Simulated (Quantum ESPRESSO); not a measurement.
## BAs (F-43m): modes at Γ and the response to a field

Which modes does BAs (F-43m) have at the zone centre?

Main program and level: Quantum ESPRESSO 7.5; DFT LDA, scalar-relativistic, plane waves, PseudoDojo norm-conserving pseudopotentials.

Most raw output is cut from this account.

## Step 1: The structure

It takes space group F-43m (No. 216, cubic). The conventional cell has a = 4.777 Å, b = 4.777 Å, c = 4.777 Å, α = 90.00°, β = 90.00°, γ = 90.00°. Nearest to B lie 4 As at 2.07 Å. As has 4 B at 2.07 Å nearest. Farther neighbours are not listed.

## Step 2: A first look

Before anything dear is run, a loose run with smearing shows whether this is a metal and how far the cell is from rest.

probe.in

```
 &control
    calculation='scf',
    prefix='x',
    outdir='./tmp',
    pseudo_dir='./pseudo',
    tprnfor=.true.,
    tstress=.true.,
    verbosity='high',
 /
 &system
    ibrav=0,
    nat=2,
    ntyp=2,
    ecutwfc=88.0,
    occupations='smearing',
    smearing='gaussian',
    degauss=0.01,
 /
 &electrons
    conv_thr=1.0d-07,
    mixing_beta=0.7,
    electron_maxstep=100,
 /
ATOMIC_SPECIES
 B      10.8100  B.upf
 As     74.9216  As.upf
CELL_PARAMETERS angstrom
    -2.388500000    0.000000000    2.388500000
     0.000000000    2.388500000    2.388500000
    -2.388500000    2.388500000    0.000000000
ATOMIC_POSITIONS crystal
 B      0.000000000   0.000000000   0.000000000
 As     0.250000000   0.250000000   0.250000000
K_POINTS automatic
 6 6 6 0 0 0
```

The run is started by

```bash
OMP_NUM_THREADS=1 mpirun -n 4 pw.x -nk 4 -in probe.in > probe.out
```

Elapsed: 2.6 s, on 4 MPI ranks of Arm Neoverse V1, shared host.

Read from the output:

- volume per atom: 13.63 Å³
- pressure: -3.929 GPa
- gap on the k-mesh: 1.239 eV

A gap of 1.2 eV opens on this mesh, so the crystal is taken as an insulator; the start stands at -3.9 GPa.

## Step 3: Relaxation

The relaxation runs at a cutoff a fifth above that of the response, since stress converges more slowly with the basis than frequencies do. Forces and stress are brought to rest with tight thresholds.

relax.in

```
 &control
    calculation='vc-relax',
    prefix='x',
    outdir='./tmp',
    pseudo_dir='./pseudo',
    tprnfor=.true.,
    tstress=.true.,
    forc_conv_thr=2.0d-05,
    etot_conv_thr=1.0d-07,
    nstep=40,
 /
 &system
    ibrav=0,
    nat=2,
    ntyp=2,
    ecutwfc=106,
    occupations='fixed',
    nbnd=11,
 /
 &electrons
    conv_thr=1.0d-11,
    mixing_beta=0.7,
    electron_maxstep=100,
 /
 &ions
 /
 &cell
    press_conv_thr=0.2,
 /
ATOMIC_SPECIES
 B      10.8100  B.upf
 As     74.9216  As.upf
CELL_PARAMETERS angstrom
    -2.388500000    0.000000000    2.388500000
     0.000000000    2.388500000    2.388500000
    -2.388500000    2.388500000    0.000000000
ATOMIC_POSITIONS crystal
 B      0.000000000   0.000000000   0.000000000
 As     0.250000000   0.250000000   0.250000000
K_POINTS automatic
 8 8 8 0 0 0
```

The run is started by

```bash
OMP_NUM_THREADS=1 mpirun -n 4 pw.x -nk 4 -in relax.in > relax.out
```

Run time: 32 s. Hardware: 4 MPI ranks.

Relaxation path:

| step | energy less that of the first step (eV) | largest force (eV/Å) | pressure (GPa) | volume (Å³) |
| --- | --- | --- | --- | --- |
| 1 | 0.0000 | 0.0000 | -3.94 | 27.25 |
| 2 | -0.0088 | 0.0000 | -1.20 | 26.71 |
| 3 | -0.0096 | 0.0000 | 0.05 | 26.48 |
| 4 | -0.0096 | 0.0000 | 0.00 | 26.49 |
| 5 | -0.0096 | 0.0000 | 0.00 | 26.49 |
| 6 | -0.0096 | 0.0000 | 0.00 | 26.49 |

| conventional cell, symmetrised | before | after | change |
| --- | --- | --- | --- |
| a (Å) | 4.777 | 4.732 | -0.9 % |
| b (Å) | 4.777 | 4.732 | -0.9 % |
| c (Å) | 4.777 | 4.732 | -0.9 % |
| volume (Å³/atom) | 13.63 | 13.24 | -2.8 % |

Final coordinates:

```cif
data_structure
_symmetry_space_group_name_H-M 'P 1'
_symmetry_Int_Tables_number 1
_cell_length_a 3.3460
_cell_length_b 3.3460
_cell_length_c 3.3460
_cell_angle_alpha 60.000
_cell_angle_beta 60.000
_cell_angle_gamma 60.000
_cell_volume 26.49
loop_
_atom_site_label
_atom_site_type_symbol
_atom_site_fract_x
_atom_site_fract_y
_atom_site_fract_z
_atom_site_occupancy
B1 B 0.00000 0.00000 0.00000 1
As2 As 0.25000 0.25000 0.25000 1
```

The last row of the table of steps is pw.x's closing run on a basis chosen anew for the final cell, so its energy can jump.

Numbers from this step:

* volume per atom: 13.24 Å³
* pressure: 0.001 GPa
* gap on the k-mesh: 1.132 eV

The volume changes by -2.8 % from the cell with which this run began.

## Step 4: Ground state

Perturbation theory inherits every error of the wavefunctions, so the threshold is set near the limit of the arithmetic. With a gap, occupations are fixed, which also allows the response to an electric field.

scf.in

```
 &control
    calculation='scf',
    prefix='x',
    outdir='./tmp',
    pseudo_dir='./pseudo',
    tprnfor=.true.,
    tstress=.true.,
 /
 &system
    ibrav=0,
    nat=2,
    ntyp=2,
    ecutwfc=88.0,
    occupations='fixed',
    nbnd=11,
 /
 &electrons
    conv_thr=1.0d-12,
    mixing_beta=0.7,
    electron_maxstep=100,
 /
ATOMIC_SPECIES
 B      10.8100  B.upf
 As     74.9216  As.upf
CELL_PARAMETERS angstrom
    -2.365951155    0.000000000    2.365951155
     0.000000000    2.365951155    2.365951155
    -2.365951155    2.365951155    0.000000000
ATOMIC_POSITIONS crystal
 B      0.000000000   0.000000000   0.000000000
 As     0.250000000   0.250000000   0.250000000
K_POINTS automatic
 8 8 8 0 0 0
```

The run is started by

```bash
OMP_NUM_THREADS=1 mpirun -n 4 pw.x -nk 4 -in scf.in > scf.out
```

Wall time 5.5 s (4 MPI ranks); 22 s of CPU time.

Numbers from this step:

```yaml
pressure: -0.009 GPa
```

The cell stands at -0.009 GPa, close enough for phonons.

## Step 5: Zone-centre response

At q = 0 one unit cell holds all displacements; symmetry groups them into irreducible representations that are solved one by one. The response to a field gives ε∞ and the Born charges, which polar modes need.

ph.in

```
phonons
 &inputph
    prefix='x',
    outdir='./tmp',
    fildyn='g.dyn',
    tr2_ph=1.0d-18,
    epsil=.true.,
 /
0.000000000000 0.000000000000 0.000000000000
```

The run is started by

```bash
OMP_NUM_THREADS=1 mpirun -n 4 ph.x -nk 4 -in ph.in > ph.out
```

Run time: 1.7 min. Hardware: 4 MPI ranks.

Read from the output:

```yaml
miss_of_the_charge_sum_rule: 0.08504 e
largest_acoustic_frequency_at_the_zone_centre_before_the_sum_rule: 3.32 cm⁻¹
highest_optical_zone_centre_mode_no_lo_to_term: 700.9 cm⁻¹
lowest_optical_zone_centre_mode: 700.9 cm⁻¹
mean_high_frequency_dielectric_constant: 10.00
largest_born_charge_in_size_third_of_the_trace: 0.578 e
```

Born charge (rows field, columns displacement), before the sum rule (e), principal values of the symmetric part by kind of site:

| atom | atoms with these values | low | middle | high | mean |
| --- | --- | --- | --- | --- | --- |
| B1 | 1 | -0.5780 | -0.5780 | -0.5780 | -0.5780 |
| As2 | 1 | 0.4930 | 0.4930 | 0.4930 | 0.4930 |

In full for As2:

```
0.4930 0.0000 0.0000
0.0000 0.4930 0.0000
0.0000 0.0000 0.4930
```

High-frequency dielectric tensor:

```
10.00  0.00  0.00
 0.00 10.00  0.00
 0.00  0.00 10.00
```

The acoustic modes at Γ come out as far as 3.3 cm⁻¹ from zero, where they should vanish, a small numerical error; the Born charges miss their sum rule by 0.085 e, too much: mesh or cutoff is short for the field response.

## Step 6: Zone-centre analysis

A rigid shift of the crystal must cost nothing, but grids and finite bases break this; the acoustic sum rule is imposed before the matrix is diagonalised again. With Born charges the intensities follow, and the static dielectric tensor.

dynmat.in

```
 &input
    fildyn='g.dyn',
    asr='simple',
    fileig='dynmat.eig',
    lperm=.true.,
 /
```

The run is started by

```bash
dynmat.x -in dynmat.in > dynmat.out
```

It took 0.46 s on 1 thread.

This step gave:

```
mean static dielectric constant : 10.12
```

Unit eigenvectors of the mass-weighted matrix after the sum rule; no LO-TO term. The modes at Γ (shares of kinetic energy by element, %):

| mode | frequency (cm⁻¹) | symmetry | B % | As % |
| --- | --- | --- | --- | --- |
| 1 | 0.0 | acoustic | 13 | 87 |
| 2 | 0.0 | acoustic | 13 | 87 |
| 3 | 0.0 | acoustic | 13 | 87 |
| 4 | 700.9 | T2 | 87 | 13 |
| 5 | 700.9 | T2 | 87 | 13 |
| 6 | 700.9 | T2 | 87 | 13 |

Displacements in mode 4 (700.9 cm⁻¹), the largest set to 1:
```
B1   0.00  0.00  1.00
As2  0.00  0.00 -0.14
```

Degenerate modes summed, no LO-TO term. Lines of the infrared spectrum (strongest = 100):

| position (cm⁻¹) | lines merged | label | IR intensity, relative |
| --- | --- | --- | --- |
| 701 | 3 | T2 | 100 |

Static dielectric tensor (ions relaxed, fixed cell):

```
10.12  0.00  0.00
 0.00 10.12  0.00
 0.00  0.00 10.12
```

The rule moves no optical mode by more than 0.1 cm⁻¹.

## Step 7: The LO-TO splitting (1 0 0)

A longitudinal polar mode sets up a macroscopic field that stiffens it; the term hangs on the direction from which q goes to zero.

dynmat.in

```
 &input
    fildyn='g.dyn',
    asr='simple',
    fileig='dynmat.eig',
    q(1)=1.0,
    q(2)=0.0,
    q(3)=0.0,
 /
```

The run is started by

```bash
dynmat.x -in dynmat.in > dynmat.out
```

Elapsed: 0.46 s, on 1 thread.

Numbers from this step:

- highest mode moved by the LO-TO term: 704.9 cm⁻¹

Zone-centre frequencies as printed; negative means imaginary. Modes:

| mode | frequency (cm⁻¹) |
| --- | --- |
| 1 | 0 |
| 2 | 0 |
| 3 | 0 |
| 4 | 700.9 |
| 5 | 700.9 |
| 6 | 704.9 |

The field moves one mode, from 701 to 705 cm⁻¹; the others stay.

## Step 8: Summary of results

```json
{
  "space group after relaxation": "F-43m",
  "volume per atom": "13.2 Å³",
  "gap on the k-mesh": "1.13 eV",
  "highest optical zone-centre mode (no LO-TO term)": "700.9 cm⁻¹",
  "highest mode moved by the LO-TO term (probably not converged in the k mesh)": "704.9 cm⁻¹",
  "mean high-frequency dielectric constant (probably not converged in the k mesh)": "10.0",
  "largest Born charge in size (third of the trace) (probably not converged in the k mesh)": "0.578 e",
  "mean static dielectric constant (probably not converged in the k mesh)": "10.1",
  "imaginary optical modes at the zone centre (no q mesh in this session)": "none"
}
```

At the LDA level the optical modes of BAs (F-43m) at the zone centre (no LO-TO term) lie at 701 cm⁻¹. Along the directions run, the highest mode that the macroscopic field moves lies at 705 cm⁻¹. Lattice motion raises the mean dielectric constant from 10.00 to 10.12. The Born charges miss their sum rule by 0.085 e, a sign that the k mesh or the cutoff is short for the field response. ε∞, the Born charges and what follows from them are probably not converged in the k mesh. The Lyddane-Sachs-Teller relation holds: (ωLO/ωTO)² is 1.01 and ε₀/ε∞ is 1.01. These are harmonic frequencies at zero temperature: anharmonic shifts and linewidths and thermal expansion are left out.

[Host names and launcher messages were left out of these logs when they were recorded.]

[Logs are printed without paths, hosts, clocks, repeated set-up lines and the standing remarks that a program may print on its own settings, such as how far it seeks lower states.]

[Hosts, paths, dates, database ids (printed as entryN), source tags and the programs' standing remarks are cut or masked in the printed files.]
